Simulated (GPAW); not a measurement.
# How GaN absorbs and reflects light

Aim: the dielectric function of GaN, and the optical constants that follow from it.

Method: DFT, PBE, plane-wave PAW (GPAW data sets), scalar-relativistic, RPA, optical limit, in GPAW 26.7.0.

### 1. Set-up

It takes space group F-43m (No. 216, cubic). The conventional cell has a = 4.507 Å, b = 4.507 Å, c = 4.507 Å, α = 90.00°, β = 90.00°, γ = 90.00°. Ga has 4 N at 1.95 Å nearest. Nearest to N lie 4 Ga at 1.95 Å. Farther neighbours and most contacts between anions are not listed.

As a file:

```cif
data_structure
_symmetry_space_group_name_H-M 'F-43m'
_symmetry_Int_Tables_number 216
_cell_length_a 4.5070
_cell_length_b 4.5070
_cell_length_c 4.5070
_cell_angle_alpha 90.000
_cell_angle_beta 90.000
_cell_angle_gamma 90.000
_cell_volume 91.55
loop_
_atom_site_label
_atom_site_type_symbol
_atom_site_symmetry_multiplicity
_atom_site_Wyckoff_symbol
_atom_site_fract_x
_atom_site_fract_y
_atom_site_fract_z
_atom_site_occupancy
Ga1 Ga 4 a 0.00000 0.00000 0.00000 1
N1 N 4 d 0.25000 0.25000 0.75000 1
```

### 2. Bands for the response

The response needs many more empty bands than the density does.

This step: DFT, PBE, plane-wave PAW (GPAW data sets), scalar-relativistic, bands at fixed density (GPAW 26.7.0).

File nscf.py:

```python
from ase.dft.bandgap import bandgap
from gpaw import GPAW, FermiDirac

calc = GPAW('gs.gpw').fixed_density(kpts={'size': (16, 16, 16), 'gamma': True}, nbands=26, convergence={'bands': 20},
                                    occupations=FermiDirac(0.001), txt='nscf.txt')
print('gap (eV)', bandgap(calc, output=None)[0])
print('direct gap (eV)', bandgap(calc, direct=True, output=None)[0])
print('top band over the Fermi level (eV)', min(calc.get_eigenvalues(kpt=k)[19] for k in range(len(calc.get_ibz_k_points()))) - calc.get_fermi_level())
calc.write('full.gpw', mode='all')
```

Run with:

```
$ OMP_NUM_THREADS=1 python nscf.py
```

Numbers of over 12 decimals in the logs are rounded to 6 here.

The log of the run:

```text
Diagonalizing LCAO Hamiltonian
Converting LCAO to pw mode
convergence criteria:
- Maximum integral of absolute [eigenst]ate change: 4e-08 eV^2 / valence electron
maximum number of iterations: 150

SCF iterations
|iter     |      energy | eigst |  dens |
|iter:   1||             | +3.26 |       |
|iter:   2||             | +1.28 |       |
|iter:   3||             | -1.49 |       |
|iter:   4||             | -3.52 |       |
|iter:   5||             | -5.84 |       |
|iter:   6||             | -7.09 |       |
|iter:   7||             | -8.04c|       |
SCF steps: 7
  __  _  _
 | _ |_)|_||  |
 |__||  | ||/\| - 26.7.0

Versions:
  Python: 3.12.14
  ASE:    3.29.0
  Numpy:  2.5.5
  Scipy:  1.18.1
  Libxc:  7.0.0

Input parameters:
  mode=PW(ecut=550.0),
  convergence={'bands': 20},
  gpts=array([18, 18, 18]),
  kpts=MonkhorstPack(size=(16, 16, 16), gamma=True),
  maxiter=150,
  nbands=26,
  occupations=Occupations(name='fermi-dirac', width=0.001, fixmagmom=False),
  parallel={},
  xc=XC(name='PBE')

--- standard output ---
gap (eV) 1.763549
direct gap (eV) 1.763549
top band over the Fermi level (eV) 32.142831
```

The job ended after 30 s (1 thread of Arm Neoverse V2, shared host; peak memory 0.19 GiB).

Numbers from this step:

- gap on the k-mesh: 1.764 eV
- direct gap on the mesh: 1.764 eV

### 3. Dielectric function, RPA

Transitions between filled and empty bands, summed over the zone, give the optical response, so mesh, band count and broadening shape it.

The induced potential is part of this response.

This step: DFT, PBE, plane-wave PAW (GPAW data sets), scalar-relativistic, RPA, optical limit (GPAW 26.7.0).

File df.py:

```python
from gpaw.response.df import DielectricFunction

df = DielectricFunction('full.gpw', frequencies={'type': 'nonlinear', 'domega0': 0.03, 'omega2': 8},
                        ecut=70,
                        eta=0.12,
                        nbands=20,
                        txt='df.txt')
for direction in ['x']:
    df.get_dielectric_function(xc='RPA', direction=direction, filename=f'df_{direction}.csv')
```

Run with:

```
$ OMP_NUM_THREADS=1 python df.py
```

The log of the run:

```text
Using integrator: PointIntegrator
NonLinearFrequencyDescriptor(from 0.000 to 54.352 eV, 476 points)
Nonperiodic BCs:  [False False False]
Using integrator: PointIntegrator
NonLinearFrequencyDescriptor(from 0.000 to 54.352 eV, 476 points)
Nonperiodic BCs:  [False False False]

Calculating chi0 body with:
    Ground state adapter containing:
    Number of spins: 1
    Number of kpoints: 4096
    Number of irreducible kpoints: 145
    Number of completely occupied states: 4
    Number of partially occupied states: 4

    Linear response parametrization:
    q_c: [0.0, 0.0, 0.0]
    Number of frequency points: 476
    Planewave cutoff: 70.0
    Number of bands: 20
    Number of planewaves: 27
    Broadening (eta): 0.12

Integrating chi0 body.

Symmetries of q_c:
    Direct symmetries (Uq -> q): 24
    Indirect symmetries (TUq -> q): 24
In total 48 allowed symmetries.

145 groups of equivalent kpoints. 96.4599609375% reduction.

Integral kind: spectral function

Calculating chi0 optical extensions with:
    Ground state adapter containing:
    Number of spins: 1
    Number of kpoints: 4096
    Number of irreducible kpoints: 145
    Number of completely occupied states: 4
    Number of partially occupied states: 4

    Linear response parametrization:
    Number of frequency points: 476
    Planewave cutoff: 70.0
    Number of bands: 20
    Number of planewaves: 27
    Broadening (eta): 0.12
Integrating chi0 head and wings.

Symmetries of q_c:
    Direct symmetries (Uq -> q): 24
    Indirect symmetries (TUq -> q): 24
In total 48 allowed symmetries.

145 groups of equivalent kpoints. 96.4599609375% reduction.

Integral kind: spectral function wings
```

The job ended after 5 s (1 thread; peak memory 0.21 GiB).

Numbers from this step:

| Quantity | Value |
| --- | --- |
| electronic dielectric constant ε∞, mean over x, y and z (by symmetry where fewer were run) | 5.649 |
| main peak of Im epsilon, first axis | 7.325 eV |

Some rows of df_x.csv (energy; Re and Im without local fields; Re and Im with them):

```text
0.000000, 5.929892, -0.000000, 5.648769, -0.000000
0.429336, 5.963494, 0.019316, 5.681313, 0.018718
0.878195, 6.081036, 0.046206, 5.795375, 0.044918
1.347938, 6.354735, 0.111582, 6.062325, 0.109321
1.840057, 6.533235, 0.533208, 6.229127, 0.529065
2.356191, 6.434097, 1.278024, 6.120296, 1.268667
2.898142, 6.840816, 1.358387, 6.503467, 1.335385
3.467895, 6.455375, 1.506707, 6.086443, 1.486522
4.067647, 6.477988, 2.223117, 6.096146, 2.189257
4.699832, 6.940450, 2.404983, 6.478457, 2.345153
5.367152, 7.509634, 3.647813, 6.987482, 3.510640
6.072622, 6.947777, 5.670515, 6.304926, 5.420241
6.819608, 4.683870, 7.592416, 4.354406, 7.134047
7.611886, 0.483471, 7.427977, 0.180969, 7.376256
8.453705, 2.067812, 3.992018, 1.123484, 3.703924
9.349861, 1.468114, 7.331704, 1.565791, 5.650799
10.305790, -0.191247, 4.910028, 0.192386, 4.047253
11.327680, 0.350008, 5.971224, 1.226845, 4.428559
12.422601, -2.348932, 3.842566, -1.284363, 4.172615
13.598673, -2.024197, 2.211830, -1.628183, 2.554029
```

The Im ε, E ∥ x has structure finer than the step of the table below, so its rows give means over 0.5 eV, whole bins alone (the curve runs from 0 to 14.0 eV). Peaks (eV: height): 6.55: 7.90, 7.32: 8.21, 9.22: 5.85, 11.79: 5.76.

Values under the direct gap are tails of Lorentzian lines. Im ε, E ∥ x against photon energy; means over each step:

photon energy (eV), Im ε, E ∥ x and a bar:
```
      0.5       0.02 
      1.0       0.06 
      1.5       0.23 #
      2.0       0.73 ###
      2.5       1.26 #####
      3.0       1.74 #######
      3.5       1.50 ######
      4.0       2.18 ########
      4.5       2.22 #########
      5.0       2.85 ###########
      5.5       3.74 ###############
      6.0       5.57 ######################
      6.5       7.06 ############################
      7.0       7.25 ############################
      7.5       7.65 ##############################
      8.0       5.25 #####################
      8.5       3.62 ##############
      9.0       4.81 ###################
      9.5       5.60 ######################
     10.0       5.03 ####################
     10.5       4.11 ################
     11.0       3.90 ###############
     11.5       5.01 ####################
     12.0       5.20 ####################
     12.5       4.17 ################
     13.0       2.99 ############
     13.5       2.51 ##########
```

Re ε, E ∥ x against photon energy:

```csv
photon energy (eV),"Re ε, E ∥ x"
0.0,5.65
0.5,5.69
1.0,5.85
1.5,6.22
2.0,6.56
2.5,6.10
3.0,6.64
3.5,6.07
4.0,6.11
4.5,6.61
5.0,7.10
5.5,6.93
6.0,6.37
6.5,6.12
7.0,3.83
7.5,1.51
8.0,0.631
8.5,1.23
9.0,3.18
9.5,1.18
10.0,-0.170
10.5,0.388
11.0,0.674
11.5,0.830
12.0,-1.34
12.5,-1.43
13.0,-2.39
13.5,-1.58
```

The refractive index n and extinction k by photon energy:

```csv
photon energy (eV),n,k
0.0,2.38,0
0.5,2.39,0.00464
1.0,2.42,0.0114
1.5,2.49,0.0350
2.0,2.56,0.0953
2.5,2.48,0.247
3.0,2.60,0.321
3.5,2.48,0.305
4.0,2.51,0.457
4.5,2.61,0.458
5.0,2.71,0.517
5.5,2.71,0.654
6.0,2.73,1.05
6.5,2.83,1.37
7.0,2.43,1.43
7.5,2.22,1.85
8.0,1.71,1.51
8.5,1.58,1.13
9.0,2.12,1.15
9.5,1.86,1.51
10.0,1.58,1.63
10.5,1.52,1.38
11.0,1.51,1.27
11.5,1.73,1.47
12.0,1.45,1.86
12.5,1.24,1.72
13.0,0.795,1.74
13.5,0.842,1.51
```

The Im ε, E ∥ x has structure finer than the step of the table below, so its rows give means over 0.5 eV, whole bins alone (the curve runs from 0 to 14.0 eV). Peaks (eV: height): without local fields 6.55: 8.48, 7.27: 8.61, 9.15: 7.82, 11.71: 6.38; with local fields 6.55: 7.90, 7.32: 8.21, 9.22: 5.85, 11.79: 5.76.

Values under the direct gap are tails of Lorentzian lines. Im ε, E ∥ x against photon energy; means over each step:

```csv
photon energy (eV),without local fields,with local fields
0.5,0.0232,0.0225
1.0,0.0588,0.0573
1.5,0.237,0.234
2.0,0.744,0.734
2.5,1.27,1.26
3.0,1.76,1.74
3.5,1.52,1.50
4.0,2.22,2.18
4.5,2.27,2.22
5.0,2.97,2.85
5.5,3.92,3.74
6.0,5.87,5.57
6.5,7.61,7.06
7.0,7.69,7.25
7.5,7.87,7.65
8.0,5.47,5.25
8.5,4.05,3.62
9.0,6.40,4.81
9.5,7.15,5.60
10.0,6.04,5.03
10.5,4.99,4.11
11.0,4.98,3.90
11.5,6.22,5.01
12.0,4.97,5.20
12.5,3.67,4.17
13.0,2.43,2.99
13.5,2.17,2.51
```

The loss function −Im 1/ε at q → 0, E ∥ x has structure finer than the step of the table below, so its rows give means over 0.5 eV, whole bins alone (the curve runs from 0 to 14.0 eV). Peaks (eV: height): 8.33: 0.258, 10.81: 0.257, 13.34: 0.288.

Values under the direct gap are tails of Lorentzian lines. Table of loss function −Im 1/ε at q → 0, E ∥ x by energy loss; means over each step:

```csv
energy loss (eV),"loss function −Im 1/ε at q → 0, E ∥ x"
0.5,6.9e-4
1.0,0.00166
1.5,0.00589
2.0,0.0165
2.5,0.0311
3.0,0.0405
3.5,0.0386
4.0,0.0493
4.5,0.0476
5.0,0.0496
5.5,0.0562
6.0,0.0725
6.5,0.0842
7.0,0.105
7.5,0.126
8.0,0.191
8.5,0.239
9.0,0.156
9.5,0.170
10.0,0.200
10.5,0.242
11.0,0.248
11.5,0.194
12.0,0.181
12.5,0.209
13.0,0.218
13.5,0.279
```

From ε follow the optical constants at some laser and lamp lines:

```csv
wavelength (nm),n,k,R (%),1/α
800,2.51,0.043,18.5,1.5 µm
532,2.49,0.272,18.7,156 nm
450,2.53,0.271,19.3,132 nm
405,2.60,0.378,20.6,85 nm
365,2.45,0.280,18.2,104 nm
308,2.51,0.446,19.8,55 nm
248,2.71,0.517,22.8,38 nm
```

Below the direct gap, k and the depth come from the tails of the Lorentzian lines, not from transitions.

Rows near the edge hang on the gap, which this functional as a rule makes too small, and phonon-assisted absorption is left out.

### 4. Summary of results

```json
{"electronic dielectric constant ε∞, mean over x, y and z (by symmetry where fewer were run) (RPA)": "5.65", "main peak of Im epsilon, first axis": "7.33 eV"}
```

At this level (PBE, RPA) GaN has ε∞ = 5.65 and n = 2.40 at 1550 nm, and Im ε peaks at 7.3 eV. On the mesh the gap is 1.76 eV and the least direct gap 1.76 eV. Local fields change the static value along x from 5.93 to 5.65 (-5 %). Distinct maxima of Im ε, read by a parabola through the highest points, lie at 5.96 eV (5.9), 6.55 eV (7.9), 7.33 eV (8.2) and 9.19 eV (5.9). Excitons and phonon-assisted transitions are missing; PBE gaps are as a rule too small, which pulls the onset down and ε∞ up. The sum runs over mesh points, so small or evenly spaced maxima can still be ripples of the mesh.

[Machine, clock and banner lines and Python warnings are left out of the logs.]

[Logs are printed without paths, hosts, clocks, repeated set-up lines and the standing remarks that a program may print on its own settings, such as how far it seeks lower states.]

[Hosts, paths, dates, database ids (printed as entryN), source tags and the programs' standing remarks are cut or masked in the printed files.]
